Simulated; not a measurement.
# NbC (Niobocarbide, Fm-3m) under biaxial strain in the (111) plane, part 2 of 2

Aim: how do the optical modes of NbC (Niobocarbide, Fm-3m) shift and split under this strain?

DFT LDA, scalar-relativistic, plane waves, PAW; PAW set soft_1.

So far, highest optical mode at the zone centre (no LO-TO term) (cm⁻¹): step 5 (modes at rest) 555; step 7 (strain 4 %) 502.

### Step 8. A member of the series: biaxial strain of -4 % in the (111) plane

The cell takes a biaxial strain of -4 % in the (111) plane. The strained lengths are held, while the rest of the cell and the atoms relax.

Input file input.yaml:

```yaml
crystal:
  lattice:
    - [0.0921484749, 2.2170557773, 2.2170557773]
    - [2.2170557773, 0.0921484749, 2.2170557773]
    - [2.2170557773, 2.2170557773, 0.0921484749]
  atoms:
    - { symbol: C, position: [0.5, 0.5, 0.5] }
    - { symbol: Nb, position: [0.0, 0.0, 0.0] }
  conventional_axes: [[-1, 1, 0], [0, -1, 1], [1, 1, 1]]
kpoints:
  mp_grid: { grid: [16, 16, 16] }
hamiltonian:
  xc: lda
  pseudopotentials: { kind: paw, paw: { folder: soft_1 }, xc_functional: pbe }
scf:
  occupations: { method: methfessel_paxton, width: 0.2 }
output:
  forces: true
  stress: true
  eigenvalues: true
relax:
  adjacent_minimum: "off"
  f_tol: 0.001
  max_steps: 60
  cell: { stress_tol: 0.01, fix: [a, b, gamma] }
```

Launch:

```
> dft run input.yaml --threads 4 --pin off --max-ram 10240MiB --backend cpu --events-out ev --progress --plain --runs-dir out
```

Run time: 16 s. Hardware: 4 threads of Arm Neoverse V1, shared host; peak memory 0.44 GiB; 59 s of CPU time.

Relaxation path:

```csv
step,energy less that of the first step (eV),largest force component (eV/Å),pressure (GPa),volume (Å³)
1,0.0000,0.0000,22.56,20.44
2,-0.0014,0.0000,17.64,20.68
3,-0.0023,0.0000,19.35,20.60
4,-0.0023,0.0000,19.38,20.60
5*,-0.0025,0.0000,19.40,20.60
6,-0.0025,0.0000,19.38,20.60
7*,-0.0025,0.0000,19.38,20.60
```

Relaxation steps marked * repeat the geometry before them on a plane-wave basis chosen anew for their cell, so energy and pressure can jump there.

The run keeps the 12 symmetry operations that it works with, so distortions that break them were not tested.

```csv
"conventional cell, symmetrised",before,after,change
a (Å),3.005,3.005,+0.0 %
b (Å),3.005,3.005,+0.0 %
c (Å),7.840,7.901,+0.8 %
volume (Å³/atom),10.22,10.30,+0.8 %
```

The relaxed structure:

```
C Nb
1.0
     0.10388    2.22878    2.22878
     2.22878    0.10388    2.22878
     2.22878    2.22878    0.10388
C Nb
1 1
Direct
  0.50000 0.50000 0.50000
  0.00000 0.00000 0.00000
```

Numbers from this step:

| Property | Result |
| --- | --- |
| pressure | 19.38 GPa |
| volume per atom | 10.30 Å³ |

The forces vanish by symmetry.

The cell grew by 0.8 % in volume.

### Step 9. Modes of this member: biaxial strain of -4 % in the (111) plane

The zone-centre modes follow for biaxial strain of -4 % in the (111) plane.

input.yaml, the sections that differ from step 8:

```yaml
crystal:
  lattice:
    - [0.1038754139, 2.2287827163, 2.2287827163]
    - [2.2287827163, 0.1038754139, 2.2287827163]
    - [2.2287827163, 2.2287827163, 0.1038754139]
  atoms:
    - { symbol: C, position: [0.5, 0.5, 0.5] }
    - { symbol: Nb, position: [0.0, 0.0, 0.0] }
output:
  eigenvalues: true
phonons:
  method: dfpt
# kpoints, hamiltonian, scf: as in step 8
# relax: removed
```

It took 26 s on 4 threads; peak memory 1.1 GiB; 95 s of CPU time.

This step gave:

```
sum-rule residual before enforcement                    : 1.39e-4 eV/Å²
highest optical mode at the zone centre (no LO-TO term) : 603.0 cm⁻¹
lowest optical zone-centre mode                         : 601.4 cm⁻¹
```

Patterns of degenerate modes are one choice out of their space. The modes at Γ (shares of kinetic energy by element, %):

```csv
mode,frequency (cm⁻¹),symmetry,C %,Nb %
1,0.0,acoustic,11,89
2,0.0,acoustic,11,89
3,0.0,acoustic,11,89
4,601.4,A2u,89,11
5,603.0,Eu,89,11
6,603.0,Eu,89,11
```

The lowest optical mode is real, 601 cm⁻¹, and the highest lies at 603.0 cm⁻¹.

For the highest optical mode at the zone centre (no LO-TO term), step 5 gave 555 cm⁻¹; this run, with strain -4 %, gives 603 cm⁻¹ (+9 %).

### Step 10. The series together

The members are set side by side, also those not shown above.

Stress is positive in compression; energies are extrapolated to zero smearing, and E0 is that at rest; the edges not held and the atoms are relaxed in each cell; all runs use 16×16×16 k points and Methfessel-Paxton smearing of 0.2 eV. State of the crystal along the series:

```
strain (%)  in-plane stress (GPa)  free strain along [111] (%)  E - E0 (meV/atom)
        -4                  29.07                        3.039              74.99
        -3                  21.14                        2.245              41.28
        -2                  13.61                        1.486              17.94
        -1                  6.567                       0.7392              4.394
         0               0.007307                            0                  0
         1                 -6.109                      -0.7282              4.181
         2                 -11.81                       -1.447              16.39
         3                 -17.16                        -2.15              36.15
         4                 -22.12                       -2.842              63.04
```

Optical modes are counted from below at rest and tracked from member to member by their patterns, and modes that stay within 0.3 cm⁻¹ of each other stand once; labels, where given, are those at rest; the edges not held and the atoms are relaxed in each cell; all runs use 16×16×16 k points and Methfessel-Paxton smearing of 0.2 eV. Optical modes along the series:

| strain (%) | optical mode 1 T1u, doublet (cm⁻¹) | optical mode 2 T1u, singlet (cm⁻¹) |
| --- | --- | --- |
| -4 | 603 | 601.4 |
| -3 | 592.8 | 589 |
| -2 | 581 | 578 |
| -1 | 568.2 | 566.7 |
| 0 | 554.6 | 554.6 |
| 1 | 539.9 | 541.7 |
| 2 | 523.9 | 528.2 |
| 3 | 506.9 | 514.8 |
| 4 | 489.4 | 502.1 |

Value and slope at zero strain of a cubic (a lower polynomial where under five rows exist) through the rows within 2 % of rest. Slopes at rest:

| mode | frequency (cm⁻¹) | shift per percent of strain (cm⁻¹) | shift per GPa of compressive stress (cm⁻¹) |
| --- | --- | --- | --- |
| optical mode 1 T1u, doublet | 554.6 | -14.1 | 2.23 |
| optical mode 2 T1u, singlet | 554.5 | -12.54 | 1.98 |

### Step 11. Summary of results

```yaml
members: 9
highest_optical_mode_at_the_zone_centre_no_lo_to_term_at_rest: 554.6 cm⁻¹
biaxial_modulus_in_the_111_plane: 633 GPa
optical_mode_1_t1u_doublet_shift_per_percent: -14.10 cm⁻¹
optical_mode_2_t1u_singlet_shift_per_percent: -12.54 cm⁻¹
```

The stress changes by 6.33 GPa for each percent, a biaxial modulus of 633 GPa in the (111) plane. For each percent the free edge responds with -0.73 %. The strain lowers the symmetry: the level at 554.6 cm⁻¹ splits, into 603.0 and 601.4 cm⁻¹ at -4 %. The fastest shift in the table of slopes is -14.1 cm⁻¹ for each percent (optical mode 1 T1u, doublet), or 2.2 cm⁻¹ for each GPa of compressive stress. For small strain, the measured shift of a line that Raman or infrared light can see, divided by its slope, estimates the stress, if the state of stress is of this kind. These are harmonic frequencies at zero temperature: anharmonic shifts, linewidths and thermal expansion are left out. With no gap, or one that is small against the smearing, the frequencies hang on the k mesh and the smearing, most of all near Kohn anomalies. The runs are without spin polarisation, although the cell has an odd electron count. The PAW files were made for PBE; the program adapts parts of them to the functional of the run, but their partial waves stay those of PBE, an approximation that was not tested in this session. Only the zone centre was solved, so an instability at another wavevector cannot show here.

[Logs are printed without paths, hosts, clocks, repeated set-up lines and the standing remarks that a program may print on its own settings, such as how far it seeks lower states.]

[Hosts, paths, dates, database ids (printed as entryN), source tags and the programs' standing remarks are cut or masked in the printed files.]
